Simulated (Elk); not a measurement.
## CoRu3N: orders under a distortion at fixed volume

Aim: follow moments and order energies of CoRu3N with a distortion at fixed volume.

Method: PBE; all-electron APW+lo, Dirac cores, scalar-relativistic bands, in Elk 11.2.3 (patched build).

## Step 1: The structure

The structure is cubic, space group Pm-3m (No. 221). Conventional cell: a = 3.971 Å, b = 3.971 Å, c = 3.971 Å, α = 90.00°, β = 90.00°, γ = 90.00°. Ru has 2 N at 1.99 Å nearest. Co has 12 Ru at 2.81 Å nearest. Nearest to N lie 6 Ru at 1.99 Å. invented: Fe3RhN (Pm-3m) with Co for Rh, Ru for Fe. Farther neighbours and most contacts between anions are not listed.

The cell is a made-up one and need not be a known phase.

## Step 2: Factor 0.92, start ferro +

The series opens at one end, with each start in turn.

Lengths along c scale by the factor and those normal to it by its inverse root. Atoms keep their fractional places. The sphere radii are fixed at values that fit the tightest cell, so that all points share one basis rule.

The last three numbers of an atom's line are a seed field in its sphere. It points against the wanted moment and shrinks by the factor reducebf each loop.

elk.in

```
! muffin-tin radii typed in the species files (bohr): Co 1.8447, N 1.3835, Ru 1.9984
tasks
  0

xctype
  20

rgkmax
  7.0

nempty
  12

swidth
  0.005

reducebf
  0.5

epsengy
  1e-05

maxscl
  100

lmaxi
  3

stype
  0

lmaxapw
  6

lmaxo
  4

spinpol
  .true.

sppath
  './'

avec
  7.82378039641 0.00000000000 0.00000000000
  0.00000000000 7.82378039641 0.00000000000
  0.00000000000 0.00000000000 6.90396200881

atoms
  3
  'Ru.in'
  3
  0.0000000000 0.5000000000 0.5000000000   0.000000 0.000000 0.000000
  0.5000000000 0.5000000000 0.0000000000   0.000000 0.000000 0.000000
  0.5000000000 0.0000000000 0.5000000000   0.000000 0.000000 0.000000
  'Co.in'
  1
  0.0000000000 0.0000000000 0.0000000000   0.000000 0.000000 -0.060000
  'N.in'
  1
  0.5000000000 0.5000000000 0.5000000000   0.000000 0.000000 0.000000

ngridk
  6 6 6
```

Launch:

```
OMP_NUM_THREADS=4 elk
```

Numbers of over 12 decimals in the logs are rounded to 6 here.

The program printed:

```text
Warning(linengy): could not find 1 linearisation energies in s.c. loop 1
Warning(linengy): could not find 1 linearisation energies in s.c. loop 2
Warning(linengy): could not find 1 linearisation energies in s.c. loop 3
Warning(linengy): could not find 1 linearisation energies in s.c. loop 4
Warning(linengy): could not find 1 linearisation energies in s.c. loop 5
Warning(linengy): could not find 1 linearisation energies in s.c. loop 6
Warning(linengy): could not find 1 linearisation energies in s.c. loop 7
Warning(linengy): could not find 1 linearisation energies in s.c. loop 8
Warning(linengy): could not find 1 linearisation energies in s.c. loop 9
Warning(linengy): could not find 1 linearisation energies in s.c. loop 10
Warning(linengy): could not find 1 linearisation energies in s.c. loop 11
Warning(linengy): could not find 1 linearisation energies in s.c. loop 12
Warning(linengy): could not find 1 linearisation energies in s.c. loop 13
Warning(linengy): could not find 1 linearisation energies in s.c. loop 14
Warning(linengy): could not find 1 linearisation energies in s.c. loop 15
Warning(linengy): could not find 1 linearisation energies in s.c. loop 16
Warning(linengy): could not find 1 linearisation energies in s.c. loop 17
Warning(linengy): could not find 1 linearisation energies in s.c. loop 18
Warning(linengy): could not find 1 linearisation energies in s.c. loop 19
Warning(linengy): could not find 1 linearisation energies in s.c. loop 20
Warning(linengy): could not find 1 linearisation energies in s.c. loop 21
Warning(linengy): could not find 1 linearisation energies in s.c. loop 22
Warning(linengy): could not find 1 linearisation energies in s.c. loop 23
Warning(linengy): could not find 1 linearisation energies in s.c. loop 24
Warning(linengy): could not find 1 linearisation energies in s.c. loop 25
Warning(linengy): could not find 1 linearisation energies in s.c. loop 26
Warning(linengy): could not find 1 linearisation energies in s.c. loop 27
Warning(linengy): could not find 1 linearisation energies in s.c. loop 28
Warning(linengy): could not find 1 linearisation energies in s.c. loop 29
Warning(linengy): could not find 1 linearisation energies in s.c. loop 30
Warning(linengy): could not find 1 linearisation energies in s.c. loop 31
Warning(gndstate): core states of species 2 leak from the muffin-tin :   0.7558426687E-02

--- INFO.OUT ---
┌─────────────────────────┐
│ Elk code version 11.2.3 │
└─────────────────────────┘

All units are atomic (Hartree, Bohr, etc.)

┌─────────────────────────────────────────────────┐
│ Ground-state run starting from atomic densities │
└─────────────────────────────────────────────────┘

Lattice vectors :
   7.823780396       0.000000000       0.000000000
   0.000000000       7.823780396       0.000000000
   0.000000000       0.000000000       6.903962009

Species : 1 (Ru)
 parameters loaded from : Ru.in
 name : ruthenium
 nuclear charge    :   -44.00000000
 electronic charge :    44.00000000
 atomic mass :    184239.3393
 muffin-tin radius :    1.998400000
 number of radial points in muffin-tin :   1193
 inner part over the whole radius :   0.9932949728E-02
 number on inner part of muffin-tin    :    843
 approximate nuclear radius :   0.8462081736E-04
 number of mesh points to nuclear radius :    429
 atomic positions (lattice), magnetic fields (Cartesian) :
  1 :   0.00000000  0.50000000  0.50000000    0.00000000  0.00000000  0.00000000
  2 :   0.50000000  0.50000000  0.00000000    0.00000000  0.00000000  0.00000000
  3 :   0.50000000  0.00000000  0.50000000    0.00000000  0.00000000  0.00000000

Species : 2 (Co)
 parameters loaded from : Co.in
 name : cobalt
 nuclear charge    :   -27.00000000
 electronic charge :    27.00000000
 atomic mass :    107428.6517
 muffin-tin radius :    1.844700000
 number of radial points in muffin-tin :    993
 inner part over the whole radius :   0.9996945422E-02
 number on inner part of muffin-tin    :    696
 approximate nuclear radius :   0.7243775530E-04
 number of mesh points to nuclear radius :    339
 atomic positions (lattice), magnetic fields (Cartesian) :
  1 :   0.00000000  0.00000000  0.00000000    0.00000000  0.00000000 -0.06000000

Species : 3 (N)
 parameters loaded from : N.in
 name : nitrogen
 nuclear charge    :   -7.000000000
 electronic charge :    7.000000000
 atomic mass :    25532.65216
 muffin-tin radius :    1.383500000
 number of radial points in muffin-tin :    593
 inner part over the whole radius :   0.9774096108E-02
 number on inner part of muffin-tin    :    403
 approximate nuclear radius :   0.4939692610E-04
 number of mesh points to nuclear radius :    173
 atomic positions (lattice), magnetic fields (Cartesian) :
  1 :   0.50000000  0.50000000  0.50000000    0.00000000  0.00000000  0.00000000

Total number of atoms per unit cell :    5
Total muffin-tin volume :    137.6768550
 ratio of muffin-tin to unit cell volume :   0.3257836165

Spin treatment :
 spin-polarised
 global magnetic field (Cartesian) :    0.000000000       0.000000000       0.000000000
 collinear magnetisation in z-direction

Number of Bravais lattice symmetries :   16
Number of crystal symmetries         :   16
Crystal has inversion symmetry
Real symmetric eigensolver will be used

k-point grid :      6     6     6
[...]
Muffin-tin radius times maximum |G+k| :    7.000000000
 using average radius
Maximum |G+k| for APW functions       :    3.794696099
Maximum (1/2)|G+k|²                   :    7.199859242
Maximum |G| for potential and density :    12.00000000
Constant for pseudocharge density :    6
 order of it for each species :   11  11  11
 order of it for pair densities of each species (exact exchange by exxq0 0: 11) :   11  10   4
Radial integration step length :    1

G-vector grid sizes :     30    30    27
Number of G-vectors :    12283

Maximum angular momentum used for
 APW functions            :    6
 outer part of muffin-tin :    4
 inner part of muffin-tin :    3

Number of empty states         :     60
Total number of valence states :    190
Total number of core states    :     98

Third-order local-orbitals added for an l without core states : T
Total number of local-orbitals :     84

Exchange-correlation functional :     20     0     0
 Perdew-Burke-Ernzerhof, Phys. Rev. Lett. 77, 3865 (1996)
 gradient requirement :    1
 generalised gradient approximation (GGA)

Smearing type :    0
 Gaussian
Smearing width :   0.5000000000E-02
Effective electronic temperature (K) :    1578.875124

Mixing type :    3
 Broyden mixing, J. Phys. A: Math. Gen. 17, L317 (1984)

Kohn-Sham potential initialised from atomic data

┌──────────────────────────────┐
│ Self-consistent loop started │
└──────────────────────────────┘

┌─────────────────┐
│ Loop number : 1 │
└─────────────────┘

Energies :
 Fermi                       :     0.369592
 sum of occupied eigenvalues :     -8931.8334970054
 electron kinetic            :      15599.277792367
 core electron kinetic       :      15077.021494216
 Coulomb                     :     -30175.939203165
 Coulomb potential           :     -23942.180600023
 nuclear-nuclear             :     -2002.6274831220
 electron-nuclear            :     -32453.430304136
 Hartree                     :      4280.1185840921
 Madelung                    :     -18204.848903154
 xc potential                :     -588.88914991068
 xc effective B-field        :    -0.11021558181036E-01
 external B-field            :      0.000000
 exchange                    :     -459.04789804157
 correlation                 :     -8.548027
 electron entropic           :    -0.15511047711516E-02
 total energy                :     -15044.258886995
 (external B-field energy excluded from total)

Density of states at Fermi energy :    124.0883817
 (states/Hartree/unit cell)

Estimated indirect band gap :   0.3935740823E-03
 from k-point 7 to k-point 33
Estimated direct band gap   :   0.1376440033E-02
 at k-point 7

Charges :
 core                        :    98.00000000
 valence                     :    68.00000000
 interstitial                :    14.16562107
 muffin-tins (core leakage)
  species : 1 (Ru)
   atom 1                    :    39.79814334     (  0.7385729745E-05)
   atom 2                    :    40.01307989     (  0.7470057994E-05)
   atom 3                    :    39.79814334     (  0.7385729745E-05)
  species : 2 (Co)
   atom 1                    :    26.26636278     (  0.7709896223E-02)
  species : 3 (N)
   atom 1                    :    5.958649575     (  0.1430759045E-04)
 total in muffin-tins        :    151.8343789
 total calculated charge     :    165.9904702
 total charge                :    166.0000000
 error                       :   0.9529831056E-02

Moments :
 interstitial                :  -0.1462455551
 muffin-tins
  species : 1 (Ru)
   atom 1                    :   0.3686035464E-01
   atom 2                    :   0.3318941630E-01
   atom 3                    :   0.3686035464E-01
  species : 2 (Co)
   atom 1                    :   0.6617971469
  species : 3 (N)
   atom 1                    :  -0.6307837118E-02
 total in muffin-tins        :   0.7623994353
 total moment                :   0.6161538802

[... earlier loops left out ...]

┌──────────────────┐
│ Loop number : 31 │
└──────────────────┘

Energies :
 Fermi                       :     0.474278
 sum of occupied eigenvalues :     -8918.1850977006
 electron kinetic            :      15613.791559477
 core electron kinetic       :      15076.250620654
 Coulomb                     :     -30189.318521450
 Coulomb potential           :     -23921.907350409
 nuclear-nuclear             :     -2002.6274831220
 electron-nuclear            :     -32501.379746687
 Hartree                     :      4314.6887083593
 Madelung                    :     -18228.364846245
 xc potential                :     -609.96781654335
 xc effective B-field        :    -0.101491
 external B-field            :      0.000000
 exchange                    :     -459.59131127444
 correlation                 :     -8.546817
 electron entropic           :    -0.20423883414503E-02
 total energy                :     -15043.667132287
 (external B-field energy excluded from total)

Density of states at Fermi energy :    163.3910673
 (states/Hartree/unit cell)

Estimated indirect band gap :   0.1740618051E-03
 from k-point 37 to k-point 29
Estimated direct band gap   :   0.1056062670E-02
 at k-point 14

Charges :
 core                        :    98.00000000
 valence                     :    68.00000000
 interstitial                :    13.29994668
 muffin-tins (core leakage)
  species : 1 (Ru)
   atom 1                    :    40.86084603     (  0.7065906825E-05)
   atom 2                    :    40.97743568     (  0.7135415071E-05)
   atom 3                    :    40.86084603     (  0.7065906825E-05)
  species : 2 (Co)
   atom 1                    :    24.67461148     (  0.7558426687E-02)
  species : 3 (N)
   atom 1                    :    5.326314107     (  0.1454491621E-04)
 total in muffin-tins        :    152.7000533
 total calculated charge     :    165.9910100
 total charge                :    166.0000000
 error                       :   0.8989953759E-02

Moments :
 interstitial                :   0.1442218571
 muffin-tins
  species : 1 (Ru)
   atom 1                    :   0.4757140152
   atom 2                    :   0.2791850131
   atom 3                    :   0.4757140152
  species : 2 (Co)
   atom 1                    :    2.028588768
  species : 3 (N)
   atom 1                    :  -0.1649981905E-01
 total in muffin-tins        :    3.242701992
 total moment                :    3.386923849

┌──────────────────────────────┐
│ Self-consistent loop stopped │
└──────────────────────────────┘

Warning : core states of species 2 leak from the muffin-tin :   0.7558426687E-02

Wrote STATE.OUT
```

Run time: 5 min. Hardware: 4 threads of Arm Neoverse V1, shared host; peak memory 0.41 GiB.

Spin moment in the muffin-tin sphere by atom:

| atom | spin moment in the muffin-tin sphere (μB) |
| --- | --- |
| Ru1 | 0.48 |
| Ru2 | 0.28 |
| Ru3 | 0.48 |
| Co4 | 2.03 |
| N5 | -0.02 |

Read from the output:

```yaml
density_of_states_at_the_fermi_level: 6.005 states/eV/cell
moment_between_the_spheres: 0.1442 μB
magnetization: 3.387 μB
final_state: ferromagnetic
```

After 31 cycles the largest moment stands at 2.03 μB.

## Step 3: Factor 0.92, start no spin polarisation

elk.in, as its differences from that of step 2:

```diff
@@ -15,5 +15,2 @@
   0.005
-
-reducebf
-  0.5
 
@@ -37,5 +34,2 @@
 
-spinpol
-  .true.
-
 sppath
@@ -57,3 +51,3 @@
   1
-  0.0000000000 0.0000000000 0.0000000000   0.000000 0.000000 -0.060000
+  0.0000000000 0.0000000000 0.0000000000   0.000000 0.000000 0.000000
   'N.in'
```

Launch:

```
OMP_NUM_THREADS=4 elk
```

The program printed:

```text
Warning(linengy): could not find 1 linearisation energies in s.c. loop 1
Warning(linengy): could not find 1 linearisation energies in s.c. loop 2
Warning(linengy): could not find 1 linearisation energies in s.c. loop 3
Warning(linengy): could not find 1 linearisation energies in s.c. loop 4
Warning(linengy): could not find 1 linearisation energies in s.c. loop 5
Warning(linengy): could not find 1 linearisation energies in s.c. loop 6
Warning(linengy): could not find 1 linearisation energies in s.c. loop 7
[...]
atom 3                    :    40.84456753     (  0.7054827208E-05)
  species : 2 (Co)
   atom 1                    :    24.72304819     (  0.7608705638E-02)
  species : 3 (N)
   atom 1                    :    5.325268607     (  0.1454286918E-04)
 total in muffin-tins        :    152.6938941
 total calculated charge     :    165.9908896
 total charge                :    166.0000000
 error                       :   0.9110400868E-02

┌──────────────────────────────┐
│ Self-consistent loop stopped │
└──────────────────────────────┘

Warning : core states of species 2 leak from the muffin-tin :   0.7608705638E-02

Wrote STATE.OUT

[key lines of the parts left out:]
total energy                :     -15043.658840768
```

Elapsed: 35 s, on 4 threads; peak memory 0.16 GiB.

This step gave:

* density of states at the Fermi level: 6.270 states/eV/cell
* final state: non-magnetic (no spin polarisation)

It lies 226 meV a seeded atom over the parallel start.

## Step 4: Factor 1.08, start ferro +

The other end of the series.

elk.in, as its differences from that of step 3:

```diff
@@ -15,2 +15,5 @@
   0.005
+
+reducebf
+  0.5
 
@@ -34,2 +37,5 @@
 
+spinpol
+  .true.
+
 sppath
@@ -38,5 +44,5 @@
 avec
-  7.82378039641 0.00000000000 0.00000000000
-  0.00000000000 7.82378039641 0.00000000000
-  0.00000000000 0.00000000000 6.90396200881
+  7.22102232657 0.00000000000 0.00000000000
+  0.00000000000 7.22102232657 0.00000000000
+  0.00000000000 0.00000000000 8.10465105382
 
@@ -51,3 +57,3 @@
   1
-  0.0000000000 0.0000000000 0.0000000000   0.000000 0.000000 0.000000
+  0.0000000000 0.0000000000 0.0000000000   0.000000 0.000000 -0.060000
   'N.in'
```

Launch:

```
OMP_NUM_THREADS=4 elk
```

The program printed:

```text
Warning(linengy): could not find 1 linearisation energies in s.c. loop 1
Warning(linengy): could not find 1 linearisation energies in s.c. loop 2
Warning(linengy): could not find 1 linearisation energies in s.c. loop 3
Warning(linengy): could not find 1 linearisation energies in s.c. loop 4
Warning(linengy): could not find 1 linearisation energies in s.c. loop 5
Warning(linengy): could not find 1 linearisation energies in s.c. loop 6
Warning(linengy): could not find 1 linearisation energies in s.c. loop 7
[...]
Moments :
 interstitial                :   0.1292825711
 muffin-tins
  species : 1 (Ru)
   atom 1                    :   0.2920650508
   atom 2                    :   0.5254000918
   atom 3                    :   0.2920650508
  species : 2 (Co)
   atom 1                    :    1.970610780
  species : 3 (N)
   atom 1                    :  -0.1617326142E-01
 total in muffin-tins        :    3.063967712
 total moment                :    3.193250283

┌──────────────────────────────┐
│ Self-consistent loop stopped │
└──────────────────────────────┘

Warning : core states of species 2 leak from the muffin-tin :   0.7568900439E-02

Wrote STATE.OUT

[key lines of the parts left out:]
total energy                :     -15043.673436004
```

The job ended after 5.2 min (4 threads; peak memory 0.41 GiB).

Numbers from this step:

* density of states at the Fermi level: 6.269 states/eV/cell
* moment between the spheres: 0.1293 μB
* magnetization: 3.193 μB
* final state: ferromagnetic
* largest moment: 1.971 μB

After 32 cycles the largest moment stands at 1.97 μB.

## Step 5: Another try

An input with a fault is tried, to see how the program answers.

elk.in, as its differences from that of step 2:

```diff
@@ -1,4 +1,3 @@
-! muffin-tin radii typed in the species files (bohr): Co 1.8447, N 1.3835, Ru 1.9984
 tasks
-  0
+  1
 
@@ -23,3 +22,3 @@
 maxscl
-  100
+  60
 
@@ -44,5 +43,5 @@
 avec
-  7.82378039641 0.00000000000 0.00000000000
-  0.00000000000 7.82378039641 0.00000000000
-  0.00000000000 0.00000000000 6.90396200881
+  7.50430653131 0.00000000000 0.00000000000
+  0.00000000000 7.50430653131 0.00000000000
+  0.00000000000 0.00000000000 7.50430653131
```

Launch:

```
OMP_NUM_THREADS=4 elk
```

The program printed:

```text
┌─────────────────────────────────┐
│ Elk code version 11.2.3 started │
└─────────────────────────────────┘

Info(readinput): the functional depends on the density's gradient
 muffin-tin radial points multiplied by    2.00000
 (not where nrmtscf is given)

┌──────────────────┐
│ Current task : 1 │
└──────────────────┘
Info(checkmt): changed muffin-tin radius of species 1 (Ru) from   2.6000 to   2.1876
Info(checkmt): changed muffin-tin radius of species 3 (N) from   1.8000 to   1.5145

Error(readstate): error opening STATE.OUT
```

The job ended after 0.31 s (4 threads; peak memory 0.05 GiB).

The run ended with an error.

The program's message: “Error(readstate): error opening STATE.OUT”

The fault put into the input: a continued run without STATE.OUT.

Task 1 goes on from a saved state; a fresh run is task 0.

## Step 6: The series

Largest sphere moment, ferro + against c at fixed volume:

| c at fixed volume (factor) | largest sphere moment, ferro + (μB) |
| --- | --- |
| 0.9200 | 2.03 |
| 0.9600 | 2.03 |
| 1.0000 | 2.02 |
| 1.0400 | 2.00 |
| 1.0800 | 1.97 |

The energy less that of the parallel start, no spin polarisation by c at fixed volume:

| c at fixed volume (factor) | energy less that of the parallel start, no spin polarisation (meV a seeded atom) |
| --- | --- |
| 0.9200 | 226 |
| 0.9600 | 174 |
| 1.0000 | 141 |
| 1.0400 | 154 |
| 1.0800 | 195 |

## Step 7: Summary of results

| Item | Value |
| --- | --- |
| moment, parallel start | 1.97 to 2.03 μB |
| states met from spin-polarised starts | ferromagnetic |

What this shows: The moment of the parallel start goes from 2.03 μB at 0.92 to 1.97 μB at 1.08. The spinless run goes from 226 to 195 meV a seeded atom against the parallel start. With a GGA and lmaxo under 10 this build's totals carry angular errors that reach some ten meV an atom in oxides, so smaller differences are in doubt. A linearisation energy was not found in some loops, which can move the energies. The smearing is not Fermi–Dirac, so its width is no temperature.

[Logs and program files are shortened in this print: banners, set-up blocks, solver, clock and traceback lines can be left out without a mark of their own.]

[Logs are printed without paths, hosts, clocks, repeated set-up lines and the standing remarks that a program may print on its own settings, such as how far it seeks lower states.]

[Hosts, paths, dates, database ids (printed as entryN), source tags and the programs' standing remarks are cut or masked in the printed files.]

[Where a cell is said to come from a database of computed structures, the database is the Materials Project.]
